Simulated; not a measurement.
# Optical response of a layer of SiO2 (model structure)

Aim: how much light one layer of SiO2 (model structure) absorbs, and at which energies. The structure is a model built here, which may or may not match a known phase.

Calculated with an electronic-structure code; DFT, PBE, plane-wave PAW, default files, scalar-relativistic, independent-particle optical response without local fields.

Most raw output is cut from this account.

**1. The structure**

The cell holds 3 atoms: 1 Si and 2 O. Cell: a = 2.933 Å, b = 2.933 Å, c = 27.484 Å, α = 90.0°, β = 90.0°, γ = 60.0°. All Sn replaced by Si in a single layer of SnO2. Vacuum lies along c. The height across the vacuum is the one that the program set for its solve, not the one typed.

Structure file:

```cif
data_structure
_symmetry_space_group_name_H-M 'P 1'
_symmetry_Int_Tables_number 1
_cell_length_a 2.9334
_cell_length_b 2.9334
_cell_length_c 27.4838
_cell_angle_alpha 90.000
_cell_angle_beta 90.000
_cell_angle_gamma 60.000
_cell_volume 204.82
loop_
_atom_site_label
_atom_site_type_symbol
_atom_site_fract_x
_atom_site_fract_y
_atom_site_fract_z
_atom_site_occupancy
Si1 Si 0.33333 0.33333 0.32802 1
O2 O 0.00000 0.00000 0.29452 1
O3 O 0.66667 0.66667 0.36153 1
```

**2. Relaxation**

Spectra hang on bond lengths, so the cell is first brought to its minimum.

This step: DFT, PBE, plane-wave PAW, default files, scalar-relativistic, relaxation.

input.yaml reads:

```yaml
crystal:
  lattice:
    - [2.93344264, 0.0, 0.0]
    - [1.46672132, 2.54043585, 0.0]
    - [0.0, 0.0, 18.03074667]
  atoms:
    - { symbol: Si, position: [0.33333333, 0.33333333, 0.5] }
    - { symbol: O, position: [0.0, 0.0, 0.44892309] }
    - { symbol: O, position: [0.66666667, 0.66666667, 0.55107691] }
  periodic: [true, true, false]
kpoints:
  mp_grid: { grid: [10, 10, 1] }
scf:
  occupations: { method: fermi_dirac, width: 0.05 }
hamiltonian:
  xc: pbe
  pseudopotentials: { kind: paw }
output:
  forces: true
  stress: true
relax:
  f_tol: 0.02
  max_steps: 50
  cell: {}
```

Launch:

```
dft run input.yaml --threads 4 --pin off --max-ram 8192MiB --backend cpu --events-out ev --progress --plain --runs-dir out
```

Elapsed: 14 s, on 4 threads of Intel Xeon Platinum 8375C at 2.90GHz (Ice Lake), shared host; peak memory 0.43 GiB; 34 s of CPU time.

With the open boundary the program solves in a cell lengthened to 27.5 Å along the normal; volumes below are of that cell.

Step by step:

| step | energy less that of the first step (eV) | largest force component (eV/Å) | volume (Å³) |
| --- | --- | --- | --- |
| 1 | 0.0000 | 1.2931 | 204.82 |
| 2 | -0.5101 | 1.5324 | 187.09 |
| 3 | -0.6570 | 1.6783 | 168.49 |
| 4 | -0.7652 | 0.2848 | 174.72 |
| 5 | -0.7700 | 0.0248 | 173.74 |
| 6 | -0.7700 | 0.0014 | 173.71 |
| 7* | -0.7611 | 0.0055 | 173.71 |
| 8 | -0.7616 | 0.0019 | 173.29 |
| 9* | -0.7612 | 0.0018 | 173.29 |

Relaxation steps marked * repeat the geometry before them on a plane-wave basis chosen anew for their cell, so energy and pressure can jump there.

The run keeps the 12 symmetry operations that it works with, so distortions that break them were not tested.

| cell as run | before | after | change |
| --- | --- | --- | --- |
| a (Å) | 2.933 | 2.698 | -8.0 % |
| b (Å) | 2.933 | 2.698 | -8.0 % |

The relaxed structure:

```
Si O
1.0
     2.69822    0.00000    0.00000
     1.34911    2.33673    0.00000
     0.00000    0.00000   27.48382
Si O
1 2
Direct
  0.33333 0.33333 0.32802
  0.00000 0.00000 0.29470
  0.66667 0.66667 0.36135
```

The relaxation ends with a largest force component of 0.0018 eV/Å.

**3. Ground state and bands**

The self-consistent density comes first; it also tells whether there is a gap, which decides the occupations and the need for a Drude term.

This step: DFT, PBE, plane-wave PAW, default files, scalar-relativistic, ground state.

The cell differs from the one that the last finished run ended in (c 27.484 → 16.830 Å).

input.yaml reads:

```yaml
crystal:
  lattice:
    - [2.6982248279, 0.0, 0.0]
    - [1.349112414, 2.3367312461, 0.0]
    - [0.0, 0.0, 16.83]
  atoms:
    - { symbol: Si, position: [0.3333333333, 0.3333333333, 0.5] }
    - { symbol: O, position: [0.0, 0.0, 0.4455822578] }
    - { symbol: O, position: [0.6666666667, 0.6666666667, 0.5544177422] }
kpoints:
  mp_grid: { grid: [11, 11, 1] }
  band_path:
    path:
      - [0.0, 0.0, 0.0]
      - [0.0, -0.5, 0.0]
      - [0.33333333, -0.33333333, 0.0]
      - [0.0, 0.0, 0.0]
    npoints: 20
scf:
  occupations: { method: fermi_dirac, width: 0.05 }
  n_extra_bands: 7
hamiltonian:
  xc: pbe
  pseudopotentials: { kind: paw }
output:
  forces: true
  stress: true
  populations: true
  write_bands: true
  write_density: true
  write_potential: true
  elf: true
  volumetric_format: npy
```

Run time: 2.8 s. Hardware: 4 threads; peak memory 0.36 GiB.

Numbers from this step:

* free energy: -1773.1485 eV
* Fermi energy: -1.620 eV
* gap by band count: 6.609 eV
* electrons: 16
* symmetry operations: 12
* gap on the k-mesh: 6.609 eV
* gap on the path: 6.592 eV
* least direct gap on the path: 7.168 eV

There is a gap, 6.59 eV on the path, so no carriers' term is needed.

The electronic bands at the labelled points (eV, zero at the Fermi level; v1 is the highest filled band, c1 the lowest empty one):

| point | v4 | v3 | v2 | v1 | c1 | c2 | c3 | c4 |
| --- | --- | --- | --- | --- | --- | --- | --- | --- |
| Γ | -5.30 | -4.24 | -4.24 | -3.94 | 3.22 | 5.01 | 5.43 | 5.49 |
| halfway | -6.33 | -5.91 | -4.34 | -3.43 | 5.37 | 6.21 | 6.85 | 7.39 |
| M | -7.06 | -4.99 | -4.64 | -4.17 | 4.68 | 7.08 | 9.36 | 11.18 |
| halfway | -8.21 | -6.08 | -4.39 | -3.86 | 6.05 | 8.40 | 9.84 | 11.32 |
| K | -8.86 | -7.26 | -3.97 | -3.97 | 7.20 | 10.51 | 10.64 | 10.64 |
| halfway | -7.10 | -5.19 | -5.09 | -3.37 | 6.04 | 7.07 | 7.16 | 8.21 |
| Γ | -5.30 | -4.24 | -4.24 | -3.94 | 3.22 | 5.01 | 5.43 | 5.49 |

Electrostatic potential energy in the ca plane at fractional y = 0.000, with atoms of O within 0.2 Å of it. With pseudopotentials it is smooth inside the atoms' cores, unlike the true potential.

Values in eV, 5 rows by 16 columns, each cell a mean:
```
  4   4   4   4   4   4  -6 -20  -4   2   4   4   4   4   4   4
  4   4   4   4   4   4   2 -10 -11   1   4   4   4   4   4   4
  4   4   4   4   4   4   2 -11 -15   0   4   4   4   4   4   4
  4   4   4   4   4   4   0 -13  -8   1   4   4   4   4   4   4
  4   4   4   4   4   4  -8 -21  -3   2   4   4   4   4   4   4
```
Atoms in or near the plane, at fractional coordinates: O at (0.45, 0.00).

Valence density in the ca plane at fractional y = 0.000, with atoms of O within 0.2 Å of it. It is the smooth field of the valence electrons, not physical close to the nuclei.

Ten steps, logarithmic in the rise over the least value, from '0' (0.0 e/Å³) to '9' (6.8 e/Å³), each cell a mean:
```
00000000000000001479964221000000000000000000
00000000000000000257754332100000000000000000
00000000000000000134444454210000000000000000
00000000000000000012334554310000000000000000
00000000000000000123444554210000000000000000
00000000000000000246654443200000000000000000
00000000000000001368864322100000000000000000
00000000000000001489974211000000000000000000
```
Atoms in or near the plane, at fractional coordinates: O at (0.45, 0.00).

**4. Spectrum**

With the density converged, the vertical transitions are summed over the zone.

This step: DFT, PBE, plane-wave PAW, default files, scalar-relativistic, independent-particle optical response without local fields.

input.yaml, the sections that differ from step 3:

```yaml
kpoints:
  mp_grid: { grid: [11, 11, 1] }
scf:
  occupations: { method: fixed }
output:
  optics:
    e_range: [0, 20]
    de: 0.05
    sigma: 0.1
    nscf_kmesh: { grid: [21, 21, 1] }
    bands: { spectra_wanted_up_to: 20 }
# crystal, hamiltonian: as in step 3
```

Wall time 15 s (4 threads); peak memory 0.7 GiB.

This step gave:

| Item | Value |
| --- | --- |
| static polarisability along x | 0.8619 Å |
| onset (0.5 % absorbance, or the direct gap if higher) | 7.393 eV |
| strongest absorbance peak | 11.88 eV |
| peak absorbance | 24.38 % |
| least direct gap on the mesh | 7.169 eV |
| bands summed | 36 |
| spectra valid up to | 25.91 eV |
| program's estimate of the k-sum error in Im epsilon | 0.06 % |
| electrons in the f-sum | 9.805 |

Absorbance of the free sheet, E ∥ x or y against photon energy; read off at these points:

| photon energy (eV) | absorbance of the free sheet, E ∥ x or y (%) |
| --- | --- |
| 7.00 | 1.1e-4 |
| 7.50 | 2.07 |
| 8.00 | 2.63 |
| 8.50 | 2.48 |
| 9.00 | 4.40 |
| 9.50 | 4.59 |
| 10.00 | 4.34 |
| 10.50 | 6.03 |
| 11.00 | 8.99 |
| 11.50 | 12.3 |
| 11.90 | 24.3 |
| 12.00 | 22.2 |
| 12.50 | 14.1 |
| 13.00 | 10.9 |
| 13.50 | 10.5 |
| 14.00 | 12.2 |
| 14.50 | 12.8 |
| 14.65 | 14.2 |
| 15.00 | 11.1 |
| 15.50 | 15.1 |
| 15.85 | 15.6 |
| 16.00 | 15.0 |
| 16.50 | 14.6 |
| 16.60 | 14.9 |
| 17.00 | 10.2 |
| 17.40 | 12.5 |
| 17.50 | 11.9 |
| 18.00 | 8.58 |
| 18.50 | 7.26 |
| 19.00 | 7.89 |
| 19.50 | 6.31 |
| 20.00 | 4.82 |

The Im polarisability per area, E ∥ x or y by photon energy; read off at these points:

| photon energy (eV) | Im polarisability per area, E ∥ x or y (Å) |
| --- | --- |
| 7.00 | 2.5e-5 |
| 7.50 | 0.444 |
| 8.00 | 0.531 |
| 8.50 | 0.471 |
| 9.00 | 0.805 |
| 9.50 | 0.798 |
| 10.00 | 0.714 |
| 10.50 | 0.964 |
| 11.00 | 1.42 |
| 11.50 | 1.93 |
| 11.90 | 4.36 |
| 12.00 | 3.82 |
| 12.50 | 2.08 |
| 13.00 | 1.49 |
| 13.50 | 1.37 |
| 14.00 | 1.56 |
| 14.50 | 1.60 |
| 14.65 | 1.79 |
| 15.00 | 1.31 |
| 15.50 | 1.82 |
| 15.85 | 1.85 |
| 16.00 | 1.74 |
| 16.50 | 1.64 |
| 17.00 | 1.06 |
| 17.50 | 1.22 |
| 18.00 | 0.823 |
| 18.50 | 0.667 |
| 19.00 | 0.711 |
| 19.50 | 0.544 |
| 20.00 | 0.399 |

The Re polarisability per area, E ∥ x or y by photon energy:

photon energy (eV), Re polarisability per area, E ∥ x or y (Å) and a bar from the least value:
```
      0.0       0.86 #################
      0.5       0.86 #################
      1.0       0.87 #################
      1.5       0.87 #################
      2.0       0.88 #################
      2.5       0.90 #################
      3.0       0.91 #################
      3.5       0.94 ##################
      4.0       0.96 ##################
      4.5       1.00 ##################
      5.0       1.04 ##################
      5.5       1.09 ###################
      6.0       1.16 ###################
      6.5       1.25 ####################
      7.0       1.42 ######################
      7.5       1.89 ##########################
      8.0       1.43 ######################
      8.5       1.47 ######################
      9.0       1.61 ########################
      9.5       1.52 #######################
     10.0       1.49 ######################
     10.5       1.91 ##########################
     11.0       2.10 ############################
     11.5       2.34 ##############################
     12.0      -0.27 #######
     12.5      -0.38 ######
     13.0      -0.20 #######
     13.5       0.00 #########
     14.0       0.44 #############
     14.5       0.09 ##########
     15.0      -0.24 #######
     15.5      -0.12 ########
     16.0      -0.57 ####
     16.5      -0.61 ####
     17.0      -0.82 ##
     17.5      -0.91 #
     18.0      -1.03 
     18.5      -0.87 #
     19.0      -0.74 ###
     19.5      -0.78 ##
     20.0      -0.70 ###
```

The most distinct maxima of the absorbance of the free sheet, E ∥ x or y lie at 11.90, 14.65 and 15.85 eV, the highest at 11.9 eV. 

**5. Static response with local fields**

A static field by perturbation theory: the induced potential is included, and the Born charges come with it.

This step: DFT, PBE, plane-wave PAW, default files, scalar-relativistic, static field response by perturbation theory with local fields.

input.yaml, the sections that differ from step 4:

```yaml
crystal:
  lattice:
    - [2.6982248279, 0.0, 0.0]
    - [1.349112414, 2.3367312461, 0.0]
    - [0.0, 0.0, 16.83]
  atoms:
    - { symbol: Si, position: [0.3333333333, 0.3333333333, 0.5] }
    - { symbol: O, position: [0.0, 0.0, 0.4455822578] }
    - { symbol: O, position: [0.6666666667, 0.6666666667, 0.5544177422] }
  periodic: [true, true, false]
dielectric: {}
# kpoints, scf, hamiltonian: as in step 4
# output: removed
```

Wall time 13 s (4 threads); peak memory 0.62 GiB.

This step gave:

- static polarisability along x: 0.8277 Å

Polarisability per area with local fields (Å):

```
0.8277 0.0000 0.0000
0.0000 0.8277 0.0000
0.0000 0.0000 0.2166
```

Diagonal elements. Born, by row:

| atom | Z*xx (e) | Z*yy (e) | Z*zz (e) |
| --- | --- | --- | --- |
| Si1 | 4.028 | 4.028 | 0.824 |
| O2 | -2.014 | -2.014 | -0.412 |
| O3 | -2.014 | -2.014 | -0.412 |

The principal values of the polarisability per area with local fields are 0.2166, 0.8277 and 0.8277 Å.

**6. What came out**

```json
{
  "gap on the path": "6.59 eV",
  "least direct gap on the path": "7.17 eV",
  "static polarisability along x": "0.862 Å",
  "onset (0.5 % absorbance, or the direct gap if higher)": "7.39 eV",
  "strongest absorbance peak": "11.9 eV",
  "peak absorbance": "24.4 %",
  "static polarisability along x (static response with local fields)": "0.828 Å"
}
```

In words: At this level (PBE, independent particles) the SiO2 sheet has a static in-plane polarisability of 0.86 Å (0.83 Å with local fields) and absorbs 0.0 % of green light at normal incidence. The gap is indirect (6.59 eV), so absorption without phonons can begin only at the direct gap of 7.17 eV. In the base run the highest peak of the absorbance is 24.4 % of normally incident light, at 11.88 eV (E ∥ x, up to 20 eV). With local fields and the functional's kernel the static response is 0.828 against 0.862 for independent particles (-4 %). In the base spectrum excitons and phonon-assisted transitions are missing, and so are local fields; PBE gaps are as a rule too small, which pulls the onset down and the polarisability up. In the base run ε includes the program's bounded estimate of what the bands above those summed add. In the base run the cell is 16.8 Å high, and the in-plane polarisability is (ε − 1) times that height over 4π; a run in another cell uses its own height. Besides steps told in other documents, this task had 1 step that ran out of time; those not told in a step above aren't shown.

[Logs are printed without paths, hosts, clocks, repeated set-up lines and the standing remarks that a program may print on its own settings, such as how far it seeks lower states.]

[Hosts, paths, dates, database ids (printed as entryN), source tags and the programs' standing remarks are cut or masked in the printed files.]
